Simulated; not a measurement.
# TiPbS3 (model structure): what the settings do to the optical spectrum, part 2 of 2

Aim: to see which settings the spectrum of TiPbS3 (model structure) depends on, and what each costs. The cell was made here by substitution or stacking, whether or not such a phase is known. It was built so: All Hf replaced by Ti and O replaced by S in the Pm-3m structure of HfPbO3.

DFT, PBE, plane-wave PAW, default files, scalar-relativistic, independent-particle optical response without local fields.

So far. Step 5 (All-electron LAPW): The Drude plasma energy along the first axis goes from 2.19 to 2.14 eV, at 1.9 times the base run's time. Part of this change is the error of a sum at mesh points without interpolation, not the method. Step 6 (Norm-conserving files): The conductivity's main peak above 1 eV goes from 1.63 to 1.64 eV and the Drude plasma energy along the first axis goes from 2.19 to 2.18 eV, at 1.9 times the base run's time.

## Step 7: Functional r2SCAN

Against step 3, at the same geometry, the functional and the cutoff change.

One rung up from the GGA: a meta-GGA.

This step: DFT, r2SCAN, plane-wave PAW, default files, scalar-relativistic, independent-particle optical response without local fields.

The input, input.yaml:

```yaml
crystal:
  lattice:
    - [4.7727773951, 0.0, 0.0]
    - [0.0, 4.7727773951, 0.0]
    - [0.0, 0.0, 4.7727773951]
  atoms:
    - { symbol: Pb, position: [0.0, 0.0, 0.0] }
    - { symbol: Ti, position: [0.5, 0.5, 0.5] }
    - { symbol: S, position: [0.5, 0.5, 0.0] }
    - { symbol: S, position: [0.5, 0.0, 0.5] }
    - { symbol: S, position: [0.0, 0.5, 0.5] }
kpoints:
  mp_grid: { grid: [6, 6, 6] }
scf:
  occupations: { method: fermi_dirac, width: 0.1 }
hamiltonian:
  xc: r2scan
  pseudopotentials: { kind: paw }
output:
  optics:
    e_range: [0, 20]
    de: 0.05
    sigma: 0.1
    drude_damping: 0.05
    nscf_kmesh: { grid: [8, 8, 8] }
    bands: auto
```

Total energies of two functionals don't compare.

On the command line:

```sh
dft run input.yaml --threads 2 --pin off --max-ram 5120MiB --backend cpu --events-out ev --progress --plain --runs-dir out
```

Numbers of over 12 decimals in the logs are rounded to 6 here.

The program printed:

```text
[...]
Crystal: 5 atoms, lattice volume = 108.721 Å³
Basis set: ecut = 500 eV, 2777 PW (Γ), exchange–correlation on 144×144×144 points (64 copies of the dense FFT grid, shifted against one another)
Bands: 27, of which v1, the nominal top of the filled ones, is band 22 counted from 1 (21 counted from 0)
[...]
k-points: 20 of 216
[...]
SCF 1 converged in 12 iterations: F = -17147.372512 eV  dr2 = 1.62e-13
[...]
SCF converged after 12 iterations
Free energy (F): -17147.372512 eV
[...]
Fermi energy:    8.284165 eV
[...]
(head of the table of spectra)
# intraband_term = drude
# n_periodic_directions = 3
[...]
# eps1_interband_at_0_completed(xx yy zz) = 27.897769 27.897769 27.897769
# k_sum = mesh_cells
# eps2_relative_error = 0.0007
# drude_weight_relative_error = 0.0036
# eps1_interband_at_0_relative_error = 0.0075
# f_sum_interband_n_eff(xx yy zz) = 41.270701 41.270701 41.270701
# f_sum_interband_n_eff_momentum_only(xx yy zz) = 32.525543 32.525543 32.525543
# fermi_ev = 8.322047
# fermi_mp_grid = 8 8 8
# fermi_mp_shift = 0 0 0
# occupation_method = fermi_dirac
# smearing_width_ev = 1e-1
# drude_damping_ev = 5e-2
[...]
# drude_plasma_energy_ev(xx yy zz) = 1.789487 1.789487 1.789487
# f_sum_intraband_n_eff(xx yy zz) = 0.252497 0.252497 0.252497
# f_sum_n_eff(xx yy zz) = 41.523198 41.523198 41.523198 of n_electrons = 44.000000
```

Run time: 74 s. Hardware: 2 threads of AMD EPYC 9R45, shared host; peak memory 2 GiB.

Read-outs, printed or worked out from the files:

```
main peak of the optical conductivity above 1 eV, first axis : 1.858 eV
Drude plasma energy, first axis                              : 1.789 eV
spectra valid up to                                          : 41.58 eV
program's estimate of the k-sum error in Im epsilon          : 0.07 %
electrons in the f-sum                                       : 41.52
```

The Im ε has structure finer than the step of the table below, so its rows give means over 0.5 eV, whole bins alone (the curve runs from 0.3 to 20 eV). Peaks (eV: height): base run 1.60: 37.1; functional r2SCAN 1.85: 30.9.

The runs together. Table of Im ε by photon energy; means over each step:

```csv
photon energy (eV),base run,functional r2SCAN
1.0,9.34,5.19
1.5,28.6,16.4
2.0,20.4,24.7
2.5,12.5,13.4
3.0,10.9,9.92
3.5,9.26,8.14
4.0,10.2,9.22
4.5,9.84,8.80
5.0,8.24,9.08
5.5,6.14,7.93
6.0,3.54,4.91
6.5,2.39,2.81
7.0,2.28,2.09
7.5,3.83,1.94
8.0,4.04,3.55
8.5,2.80,4.01
9.0,2.97,2.84
9.5,3.56,3.03
10.0,2.81,3.48
10.5,2.64,2.75
11.0,3.20,2.41
11.5,2.88,2.93
12.0,2.31,3.21
12.5,2.11,2.38
13.0,2.10,2.15
13.5,1.83,2.05
14.0,1.30,2.06
14.5,1.02,1.51
15.0,0.899,1.12
15.5,0.801,0.941
16.0,0.715,0.882
16.5,0.491,0.760
17.0,0.366,0.648
17.5,0.261,0.439
18.0,0.262,0.337
18.5,0.451,0.245
19.0,0.576,0.270
19.5,0.412,0.505
```

The conductivity's main peak above 1 eV goes from 1.63 to 1.86 eV and the Drude plasma energy along the first axis goes from 2.19 to 1.79 eV, at 2.3 times the base run's time.

## Step 8: Bands of the ground state alone

Transitions reach only as high as the empty bands summed, and the bands left out also lower the static response.

This step: DFT, PBE, plane-wave PAW, default files, scalar-relativistic, independent-particle optical response without local fields.

Changes to input.yaml since step 7:

```diff
@@ -15,4 +15,5 @@
   occupations: { method: fermi_dirac, width: 0.1 }
+  n_extra_bands: 17
 hamiltonian:
-  xc: r2scan
+  xc: pbe
   pseudopotentials: { kind: paw }
@@ -25,2 +26,2 @@
     nscf_kmesh: { grid: [8, 8, 8] }
-    bands: auto
+    bands: scf
```

The program printed:

```text
[...]
Crystal: 5 atoms, lattice volume = 108.721 Å³
Basis set: ecut = 420 eV, 2103 PW (Γ)
Bands: 39, of which v1, the nominal top of the filled ones, is band 22 counted from 1 (21 counted from 0)
[...]
k-points: 20 of 216
[...]
SCF 1 converged in 10 iterations: F = -17116.167922 eV  dr2 = 1.30e-12
[...]
SCF converged after 10 iterations
Free energy (F): -17116.167922 eV
[...]
Fermi energy:    8.370532 eV
[...]
(head of the table of spectra)
# intraband_term = drude
# n_periodic_directions = 3
[...]
# k_sum = mesh_cells
# eps2_relative_error = 0.0028
# drude_weight_relative_error = 0.0122
# eps1_interband_at_0_relative_error = 0.0162
# f_sum_interband_n_eff(xx yy zz) = 24.141263 24.141263 24.141263
# f_sum_interband_n_eff_momentum_only(xx yy zz) = 23.822500 23.822500 23.822500
# fermi_ev = 8.405246
# fermi_mp_grid = 8 8 8
# fermi_mp_shift = 0 0 0
# occupation_method = fermi_dirac
# smearing_width_ev = 1e-1
# drude_damping_ev = 5e-2
[...]
# drude_plasma_energy_ev(xx yy zz) = 2.189077 2.189077 2.189077
# f_sum_intraband_n_eff(xx yy zz) = 0.377851 0.377851 0.377851
# f_sum_n_eff(xx yy zz) = 24.519115 24.519115 24.519115 of n_electrons = 44.000000
# n_bands = 39
```

It took 11 s on 2 threads; peak memory 1 GiB.

This step gave:

| Property | Result |
| --- | --- |
| main peak of the optical conductivity above 1 eV, first axis | 1.634 eV |
| Drude plasma energy, first axis | 2.189 eV |
| bands summed | 39 |
| spectra valid up to | 9.634 eV |
| program's estimate of the k-sum error in Im epsilon | 0.28 % |
| electrons in the f-sum | 24.52 |

The runs together. The Im ε by photon energy; read off at these points:

```csv
photon energy (eV),base run,bands of the ground state alone
0.50,2.76,2.77
1.00,9.15,9.16
1.50,31.2,31.2
1.60,37.1,37.1
2.00,18.8,18.8
2.50,12.0,12.0
3.00,11.0,11.0
3.50,9.16,9.16
4.00,9.99,9.99
4.50,10.3,10.3
5.00,8.29,8.30
5.50,6.13,6.13
6.00,3.59,3.59
6.50,2.47,2.47
7.00,2.22,2.22
7.50,3.82,3.82
8.00,3.92,3.91
8.50,2.74,2.74
9.00,2.95,2.94
9.50,3.60,3.59
10.00,2.85,-
10.50,2.60,-
11.00,3.20,-
11.50,2.98,-
12.00,2.35,-
12.50,2.09,-
13.00,2.08,-
13.50,1.88,-
14.00,1.33,-
14.50,1.03,-
15.00,0.884,-
15.50,0.777,-
16.00,0.730,-
16.50,0.469,-
17.00,0.370,-
17.50,0.253,-
18.00,0.245,-
18.50,0.365,-
19.00,0.536,-
19.50,0.403,-
20.00,0.512,-
```

The conductivity's main peak above 1 eV stays at 1.63 eV and the Drude plasma energy along the first axis stays at 2.19 eV, in 34 % of the base run's time.

## Step 9: Cost and result

Times are for 2 threads of AMD EPYC 9R45, shared host. The series side by side:

```csv
no.,run,"Drude plasma energy, first axis (eV)",time,memory (GiB)
1,spectrum,2.188,32 s,1.7
2,"volume, +6 %",1.963,34 s,1.8
3,all-electron LAPW (k not converged),2.136,62 s,1.1
4,norm-conserving files,2.179,60 s,2.2
5,functional r2SCAN,1.789,74 s,2.0
6,bands of the ground state alone,2.189,11 s,1.0
```

## Step 10: Results

| Quantity | Value |
| --- | --- |
| main peak of the optical conductivity above 1 eV, first axis | 1.63 eV |
| Drude plasma energy, first axis | 2.19 eV |

The Drude plasma energy along the first axis moves most in “functional r2SCAN” (-18 %), “volume, +6 %” (-10 %) and “all-electron LAPW” (-2 %, partly through the sum over k). It changes by under 1 % in “norm-conserving files” and “bands of the ground state alone”. Along x the bare Drude plasma energy is 2.2 eV; Re ε first rises through zero at 0.47 eV, far lower, because interband transitions screen the carriers. Im ε is 3.4 there, so the loss peak at that energy is weak. Across the runs of step 9 the Drude plasma energy, first axis runs from 1.79 eV (functional r2SCAN) to 2.19 eV (bands of the ground state alone), while the wall time spans a factor of 6.6. In the base run ε includes the program's bounded estimate of what the bands above those summed add. The carriers' damping of 0.05 eV is typed, not computed; at 0.8 eV the carriers give 9 % of Im ε along the first axis; the rest comes from the sum over bands, which at low energy also holds close bands and the noise of the mesh. The run has no spin polarisation; magnetic order or correlation, untested here, could change the spectrum. Spin-orbit coupling is left out although heavy atoms are present. The Fermi-Dirac width of 0.1 eV acts as an electron temperature of 1200 K in the carriers' term.

[Logs are printed without paths, hosts, clocks, repeated set-up lines and the standing remarks that a program may print on its own settings, such as how far it seeks lower states.]

[Hosts, paths, dates, database ids (printed as entryN), source tags and the programs' standing remarks are cut or masked in the printed files.]
